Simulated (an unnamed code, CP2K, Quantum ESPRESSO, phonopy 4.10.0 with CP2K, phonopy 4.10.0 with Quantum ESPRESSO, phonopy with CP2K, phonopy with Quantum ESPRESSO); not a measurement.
# ZnS (F-43m): what a setting does to phonons from forces

Wanted: convergence of finite-displacement phonons of ZnS (F-43m).

Calculated with Quantum ESPRESSO 7.5; DFT PBE, scalar-relativistic, plane waves, JTH PAW pseudopotentials (first level).

This is a report of a sequence of runs, with most program output left out.

The database entry behind the starting cell differs from later determinations by our own check (about 0.1 % short), so it need not match the best structure at ambient conditions.

### 1. The structure

The structure is cubic, space group F-43m (No. 216). Conventional cell: a = 5.404 Å, b = 5.404 Å, c = 5.404 Å, α = 90.00°, β = 90.00°, γ = 90.00°. Nearest to Zn lie 4 S at 2.34 Å. S has 4 Zn at 2.34 Å nearest. Farther neighbours and most contacts between anions are not listed.

Structure file:

```cif
data_structure
_symmetry_space_group_name_H-M 'F-43m'
_symmetry_Int_Tables_number 216
_cell_length_a 5.4040
_cell_length_b 5.4040
_cell_length_c 5.4040
_cell_angle_alpha 90.000
_cell_angle_beta 90.000
_cell_angle_gamma 90.000
_cell_volume 157.81
loop_
_atom_site_label
_atom_site_type_symbol
_atom_site_symmetry_multiplicity
_atom_site_Wyckoff_symbol
_atom_site_fract_x
_atom_site_fract_y
_atom_site_fract_z
_atom_site_occupancy
Zn1 Zn 4 d 0.25000 0.25000 0.75000 1
S1 S 4 a 0.00000 0.00000 0.00000 1
```

### 2. A probe with smearing

A cheap run with smearing and empty bands tells whether the crystal has a gap, which sets the smearing width and the k meshes later on.

This step: DFT PBE, scalar-relativistic, plane waves, PAW; PAW set soft_1 (unnamed code).

The input, input.yaml:

```yaml
crystal:
  lattice:
    - [-2.702, 0.0, 2.702]
    - [0.0, 2.702, 2.702]
    - [-2.702, 2.702, 0.0]
  atoms:
    - { symbol: Zn, position: [0.25, 0.25, 0.25] }
    - { symbol: S, position: [0.0, 0.0, 0.0] }
kpoints:
  mp_grid: { grid: [6, 6, 6] }
hamiltonian:
  xc: pbe
  pseudopotentials: { kind: paw, paw: { folder: soft_1 } }
scf:
  occupations: { method: gaussian, width: 0.1 }
output:
  forces: true
  stress: true
  eigenvalues: true
```

On the command line:

```bash
> dft run input.yaml --threads 4 --pin off --max-ram 9216MiB --backend cpu --events-out ev --progress --plain --runs-dir out
```

Wall time 1.8 s (4 threads of Arm Neoverse V1, shared host); peak memory 0.29 GiB; 2.7 s of CPU time.

Numbers from this step:

```
pressure          : 1.621 GPa
gap on the k-mesh : 2.104 eV
volume per atom   : 19.73 Å³
```

A gap of 2.1 eV opens on this mesh, so the crystal is taken as an insulator; the start stands at 1.6 GPa.

### 3. The level's own cell, Quantum ESPRESSO PBE

A level has its own equilibrium cell, which is sought here; levels that aren't relaxed below take the first one's cell. Plane waves with JTH PAW potentials: the basis doesn't move with the atoms and converges with the cutoff.

This step: DFT PBE, scalar-relativistic, plane waves, JTH PAW pseudopotentials (Quantum ESPRESSO 7.5).

The input, relax.py:

```python
import os
import numpy as np
from ase.io import read, write
from ase.calculators.espresso import Espresso, EspressoProfile
from ase.constraints import FixSymmetry
from ase.optimize import BFGS
from ase.filters import FrechetCellFilter

def calculator(label):
    return Espresso(profile=EspressoProfile(command='mpirun -n 4 pw.x -nk 4', pseudo_dir=os.path.abspath('pseudo')), directory=label,
                    pseudopotentials={'Zn': 'Zn.upf', 'S': 'S.upf'}, kpts=(8, 8, 8),
                    input_data=dict(ecutwfc=68.0, ecutrho=340.0, occupations='smearing', smearing='gaussian', degauss=0.002, conv_thr=1e-10,
                                    mixing_beta=0.7, electron_maxstep=200, tprnfor=True, tstress=True))

atoms = read('POSCAR')
atoms.set_constraint(FixSymmetry(atoms, symprec=1e-3))
atoms.calc = calculator('relax')
opt = BFGS(FrechetCellFilter(atoms), trajectory='relax.traj')
if not opt.run(fmax=0.002, steps=80):
    raise RuntimeError('relaxation not converged')
print('cell', atoms.cell.cellpar().round(4), 'volume per atom', round(atoms.get_volume() / len(atoms), 4))
```

The input, POSCAR:

```
Zn S 
 1.0000000000000000
    -2.7020000000000000    0.0000000000000000    2.7020000000000000
     0.0000000000000000    2.7020000000000000    2.7020000000000000
    -2.7020000000000000    2.7020000000000000    0.0000000000000000
 Zn  S  
   1   1
Direct
  0.2500000000000000  0.2500000000000000  0.2500000000000000
 -0.0000000000000000  0.0000000000000000 -0.0000000000000000
```

On the command line:

```bash
> python relax.py
```

Relaxation path:

```
step  energy less that of the first step (eV)  volume (Å³)
   1                                   0.0000        39.45
   2                                  -0.0015        39.62
   3                                  -0.0043        40.29
   4                                  -0.0043        40.33
   5                                  -0.0043        40.32
```

```
conventional cell, symmetrised  before  after  change
                         a (Å)   5.404  5.443  +0.7 %
                         b (Å)   5.404  5.443  +0.7 %
                         c (Å)   5.404  5.443  +0.7 %
              volume (Å³/atom)   19.73  20.16  +2.2 %
```

The relaxed structure:

```
CELL_PARAMETERS angstrom
-2.72154 0.00000 2.72154
0.00000 2.72154 2.72154
-2.72154 2.72154 0.00000
ATOMIC_POSITIONS crystal
Zn 0.25000 0.25000 0.25000
S 0.00000 0.00000 0.00000
```

Worked out from the results:

| Quantity | Value |
| --- | --- |
| volume per atom | 20.16 Å³ |

The cutoff is raised for this step, since the stress converges more slowly than the forces and a low one would shrink the cell.

### 4. Displaced cells, Quantum ESPRESSO PBE (own cell)

At the zone centre all cells move alike, so single atoms of the unit cell are moved, by 0.02 Å along the few directions that symmetry leaves unlike. A plane-wave run of another program serves as the yardstick of the series.

The input, forces.py:

```python
import os
import numpy as np
from ase.io import read, write
from ase.calculators.espresso import Espresso, EspressoProfile
from glob import glob

def calculator(label):
    return Espresso(profile=EspressoProfile(command='mpirun -n 4 pw.x -nk 4', pseudo_dir=os.path.abspath('pseudo')), directory=label,
                    pseudopotentials={'Zn': 'Zn.upf', 'S': 'S.upf'}, kpts=(8, 8, 8),
                    input_data=dict(ecutwfc=50.0, ecutrho=250.0, occupations='smearing', smearing='gaussian', degauss=0.002, conv_thr=1e-10,
                                    mixing_beta=0.7, electron_maxstep=200, tprnfor=True, tstress=False))

forces = []
for name in sorted(glob('POSCAR-*')):
    atoms = read(name, format='vasp')
    atoms.calc = calculator(name.replace('POSCAR', 'disp'))
    forces.append(atoms.get_forces())
    print(name, 'energy', round(atoms.get_potential_energy(), 6), 'eV  largest force', round(float(abs(forces[-1]).max()), 5), 'eV/A', flush=True)
np.save('forces.npy', np.array(forces))
```

The input, POSCAR:

```
Zn S 
 1.0000000000000000
    -2.7215423999999993    0.0000000000000000    2.7215423999999997
     0.0000000000000000    2.7215423999999957    2.7215423999999993
    -2.7215423999999993    2.7215423999999957    0.0000000000000000
 Zn  S  
   1   1
Direct
  0.2500000000000001  0.2500000000000000  0.2500000000000000
  0.0000000000000000  0.0000000000000000  0.0000000000000000
```

The input, displace.py:

```python
import phonopy
from phonopy.interface.calculator import read_crystal_structure, write_supercells_with_displacements

cell, info = read_crystal_structure('POSCAR', interface_mode='vasp')
ph = phonopy.Phonopy(cell, supercell_matrix=[1, 1, 1], primitive_matrix='P')
ph.generate_displacements(distance=0.02)
write_supercells_with_displacements('vasp', ph.supercell, ph.supercells_with_displacements)
ph.save('phonopy_disp.yaml')
print(len(ph.supercells_with_displacements), 'displaced supercells of', len(ph.supercell), 'atoms')
```

On the command line:

```bash
> python displace.py
> python forces.py
```

The largest force component is 0.076 eV/Å. The forces are taken at 50 Ry, well under the cutoff of the relaxation, so they carry a larger basis error.

### 5. Force constants by phonopy, Quantum ESPRESSO PBE (own cell)

Forces over shifts give the constants, symmetry fills in the rest, and the drift of the forces is removed so that the acoustic modes vanish at Γ.

The input, phonons.py:

```python
import numpy as np
import phonopy

ph = phonopy.load('phonopy_disp.yaml', produce_fc=False, is_nac=False)
f = np.load('forces.npy')
ph.forces = f - f.mean(axis=1, keepdims=True)
ph.produce_force_constants()
ph.symmetrize_force_constants()
ph.run_qpoints([[0, 0, 0]])
print('THz', np.round(ph.qpoints.frequencies[0], 3))
ph.set_irreps([0, 0, 0], degeneracy_tolerance=0.05)
ph.show_irreps()
```

On the command line:

```bash
> python phonons.py
```

Worked out from the results:

| Item | Value |
| --- | --- |
| highest optical zone-centre mode (no LO-TO term) | 259.5 cm⁻¹ |
| lowest optical zone-centre mode | 259.5 cm⁻¹ |

No LO-TO term; unit eigenvectors of the mass-weighted matrix. The modes at Γ (shares of kinetic energy by element, %):

```
mode  frequency (cm⁻¹)  symmetry  Zn %  S %
   1               0.0        T2    67   33
   2               0.0        T2    67   33
   3               0.0        T2    67   33
   4             259.5        T2    33   67
   5             259.5        T2    33   67
   6             259.5        T2    33   67
```

Displacements in mode 6 (259.5 cm⁻¹), the largest set to 1:
```
Zn1  0.00  0.34 -0.49
S2   0.00 -0.69  1.00
```

The lowest optical mode at Γ lies at 259 cm⁻¹.

### 6. Displaced cells, cutoff 900 Ry

The cutoff sets the plane-wave basis or, with atomic orbitals, the real-space grid on which the energy ripples as atoms move; second derivatives magnify both errors, so it is scanned. Gaussian orbitals (DZVP-MOLOPT-SR-GTH) carry the states and a plane-wave grid the density; both limit the forces.

This step: DFT PBE, Gaussian and plane waves, DZVP-MOLOPT-SR-GTH basis, GTH pseudopotentials (CP2K 2026.2).

The input, forces.py:

```python
import os
import numpy as np
from ase.io import read, write
from ase.units import Rydberg
from ase.calculators.cp2k import CP2K
from glob import glob

INP = '''&FORCE_EVAL
 &DFT
  &XC
   &XC_FUNCTIONAL PBE
   &END
  &END
  &MGRID
   REL_CUTOFF 60
  &END
  &QS
   EPS_DEFAULT 1E-12
  &END
  &KPOINTS
   SCHEME MONKHORST-PACK 8 8 8
   GAMMA_CENTERED T
  &END
  &SCF
   EPS_SCF 2E-8
   SCF_GUESS ATOMIC
   ADDED_MOS 8
   &DIAGONALIZATION
   &END
   &MIXING
    METHOD BROYDEN_MIXING
    ALPHA 0.2
    NBUFFER 10
   &END
   &SMEAR
    METHOD FERMI_DIRAC
    ELECTRONIC_TEMPERATURE 300
   &END
  &END
 &END
&END'''

def calculator(label):
    return CP2K(command='mpirun -n 4 cp2k.psmp -s', label=label, xc=None, basis_set='DZVP-MOLOPT-SR-GTH', basis_set_file='BASIS_MOLOPT',
                potential_file='GTH_POTENTIALS', pseudo_potential='GTH-PBE', cutoff=900 * Rydberg, max_scf=200,
                stress_tensor=False, print_level='MEDIUM', inp=INP)

forces = []
for name in sorted(glob('POSCAR-*')):
    atoms = read(name, format='vasp')
    atoms.calc = calculator(name.replace('POSCAR', 'disp'))
    forces.append(atoms.get_forces())
    print(name, 'energy', round(atoms.get_potential_energy(), 6), 'eV  largest force', round(float(abs(forces[-1]).max()), 5), 'eV/A', flush=True)
    atoms.calc.close()
np.save('forces.npy', np.array(forces))
```

POSCAR is that of step 4.

displace.py is that of step 4.

On the command line:

```bash
> python displace.py
> python forces.py
```

The largest force component is 0.080 eV/Å.

### 7. Force constants by phonopy, cutoff 900 Ry

phonons.py is that of step 5.

On the command line:

```bash
> python phonons.py
```

The highest optical mode goes from 259 cm⁻¹ in the first run to 267 cm⁻¹ in the same cell.

### 8. Side by side: Quantum ESPRESSO PBE JTH PAW 50 (own cell) and CP2K PBE DZVP-MOLOPT-SR-GTH 900

Both runs label their modes, so like is set beside like.

Numbers from this step:

```yaml
root_mean_square_difference: 7.28 cm⁻¹
largest_difference: 7.28 cm⁻¹
```

Optical modes, paired by symmetry label. Frequencies side by side, by row:

```
q (reciprocal lattice)  mode  Quantum ESPRESSO PBE JTH PAW 50 (own cell) (cm⁻¹)  CP2K PBE DZVP-MOLOPT-SR-GTH 900 (cm⁻¹)
                 0 0 0     4                                              259.5                                   266.8
                 0 0 0     5                                              259.5                                   266.8
                 0 0 0     6                                              259.5                                   266.8
```

The largest difference on the solved modes is 7.3 cm⁻¹, 2.8 % of the first level's highest frequency, on a mode that goes from 259 to 267 cm⁻¹.

### 9. Displaced cells, cutoff 150 Ry

forces.py, as its differences from that of step 6:

```diff
@@ -44,3 +44,3 @@
     return CP2K(command='mpirun -n 4 cp2k.psmp -s', label=label, xc=None, basis_set='DZVP-MOLOPT-SR-GTH', basis_set_file='BASIS_MOLOPT',
-                potential_file='GTH_POTENTIALS', pseudo_potential='GTH-PBE', cutoff=900 * Rydberg, max_scf=200,
+                potential_file='GTH_POTENTIALS', pseudo_potential='GTH-PBE', cutoff=150 * Rydberg, max_scf=200,
                 stress_tensor=False, print_level='MEDIUM', inp=INP)
```

POSCAR is that of step 6.

displace.py is that of step 6.

On the command line:

```bash
> python displace.py
> python forces.py
```

The largest force components lie between 0.12 and 5.7 eV/Å. Moving one of two atoms equals moving the other the opposite way, so to first order the two forces should match; they don't, which points to a grid ripple or an electronic state that jumps, and the modes from them can't be trusted. The forces don't sum to zero: up to 5.7 eV/Å is left over, a ripple of the grid that the frequencies inherit.

### 10. From forces to phonons, cutoff 150 Ry

phonons.py is that of step 7.

On the command line:

```bash
> python phonons.py
```

The highest optical mode goes from 259 cm⁻¹ in the first run to 1096i cm⁻¹ in the same cell. An imaginary mode of 1096i cm⁻¹ appears.

### 11. The two compared: Quantum ESPRESSO PBE JTH PAW 50 (own cell) and CP2K PBE DZVP-MOLOPT-SR-GTH 150

Worked out from the results:

| Property | Result |
| --- | --- |
| root-mean-square difference | 1356 cm⁻¹ |
| largest difference | 1356 cm⁻¹ |

Optical modes, paired by symmetry label. Frequencies side by side, by row:

```
q (reciprocal lattice)  mode  Quantum ESPRESSO PBE JTH PAW 50 (own cell) (cm⁻¹)  CP2K PBE DZVP-MOLOPT-SR-GTH 150 (cm⁻¹)
                 0 0 0     4                                              259.5                                   -1096
                 0 0 0     5                                              259.5                                   -1096
                 0 0 0     6                                              259.5                                   -1096
```

The largest difference on the solved modes is 1356.0 cm⁻¹, 523 % of the first level's highest frequency, on a mode that goes from 259 to 1096i cm⁻¹.

### 12. Displaced cells, cutoff 250 Ry

forces.py, as its differences from that of step 9:

```diff
@@ -44,3 +44,3 @@
     return CP2K(command='mpirun -n 4 cp2k.psmp -s', label=label, xc=None, basis_set='DZVP-MOLOPT-SR-GTH', basis_set_file='BASIS_MOLOPT',
-                potential_file='GTH_POTENTIALS', pseudo_potential='GTH-PBE', cutoff=150 * Rydberg, max_scf=200,
+                potential_file='GTH_POTENTIALS', pseudo_potential='GTH-PBE', cutoff=250 * Rydberg, max_scf=200,
                 stress_tensor=False, print_level='MEDIUM', inp=INP)
```

POSCAR is that of step 9.

displace.py is that of step 9.

On the command line:

```bash
> python displace.py
> python forces.py
```

The largest force components lie between 0.15 and 0.37 eV/Å. Moving one of two atoms equals moving the other the opposite way, so to first order the two forces should match; they don't, which points to a grid ripple or an electronic state that jumps, and the modes from them can't be trusted. The forces don't sum to zero: up to 0.44 eV/Å is left over, a ripple of the grid that the frequencies inherit.

### 13. From forces to phonons, cutoff 250 Ry

phonons.py is that of step 10.

On the command line:

```bash
> python phonons.py
```

The highest optical mode goes from 259 cm⁻¹ in the first run to 112i cm⁻¹ in the same cell. An imaginary mode of 112i cm⁻¹ appears.

### 14. The two compared: Quantum ESPRESSO PBE JTH PAW 50 (own cell) and CP2K PBE DZVP-MOLOPT-SR-GTH 250

Numbers from this step:

| Item | Value |
| --- | --- |
| root-mean-square difference | 371.2 cm⁻¹ |
| largest difference | 371.2 cm⁻¹ |

Optical modes, paired by symmetry label. Frequencies side by side, by row:

```
q (reciprocal lattice)  mode  Quantum ESPRESSO PBE JTH PAW 50 (own cell) (cm⁻¹)  CP2K PBE DZVP-MOLOPT-SR-GTH 250 (cm⁻¹)
                 0 0 0     4                                              259.5                                  -111.8
                 0 0 0     5                                              259.5                                  -111.8
                 0 0 0     6                                              259.5                                  -111.8
```

The largest difference on the solved modes is 371.2 cm⁻¹, 143 % of the first level's highest frequency, on a mode that goes from 259 to 112i cm⁻¹.

### 15. Forces on displaced atoms, cutoff 400 Ry

forces.py, as its differences from that of step 12:

```diff
@@ -44,3 +44,3 @@
     return CP2K(command='mpirun -n 4 cp2k.psmp -s', label=label, xc=None, basis_set='DZVP-MOLOPT-SR-GTH', basis_set_file='BASIS_MOLOPT',
-                potential_file='GTH_POTENTIALS', pseudo_potential='GTH-PBE', cutoff=250 * Rydberg, max_scf=200,
+                potential_file='GTH_POTENTIALS', pseudo_potential='GTH-PBE', cutoff=400 * Rydberg, max_scf=200,
                 stress_tensor=False, print_level='MEDIUM', inp=INP)
```

POSCAR is that of step 12.

displace.py is that of step 12.

On the command line:

```bash
> python displace.py
> python forces.py
```

The largest force components lie between 0.077 and 0.083 eV/Å. The forces don't sum to zero: up to 0.035 eV/Å is left over, a ripple of the grid that the frequencies inherit.

### 16. Force constants by phonopy, cutoff 400 Ry

phonons.py is that of step 13.

On the command line:

```bash
> python phonons.py
```

The highest optical mode goes from 259 cm⁻¹ in the first run to 250 cm⁻¹ in the same cell.

### 17. Side by side: Quantum ESPRESSO PBE JTH PAW 50 (own cell) and CP2K PBE DZVP-MOLOPT-SR-GTH 400

Worked out from the results:

```
root-mean-square difference : 9.04 cm⁻¹
largest difference          : 9.04 cm⁻¹
```

Optical modes, paired by symmetry label. Frequencies side by side, by row:

```
q (reciprocal lattice)  mode  Quantum ESPRESSO PBE JTH PAW 50 (own cell) (cm⁻¹)  CP2K PBE DZVP-MOLOPT-SR-GTH 400 (cm⁻¹)
                 0 0 0     4                                              259.5                                   250.4
                 0 0 0     5                                              259.5                                   250.4
                 0 0 0     6                                              259.5                                   250.4
```

The largest difference on the solved modes is 9.0 cm⁻¹, 3.5 % of the first level's highest frequency, on a mode that goes from 259 to 250 cm⁻¹.

(Continued in part 2 of 2.)

[Host names and launcher messages were left out of these logs when they were recorded.]

[Logs are printed without paths, hosts, clocks, repeated set-up lines and the standing remarks that a program may print on its own settings, such as how far it seeks lower states.]

[Hosts, paths, dates, database ids (printed as entryN), source tags and the programs' standing remarks are cut or masked in the printed files.]
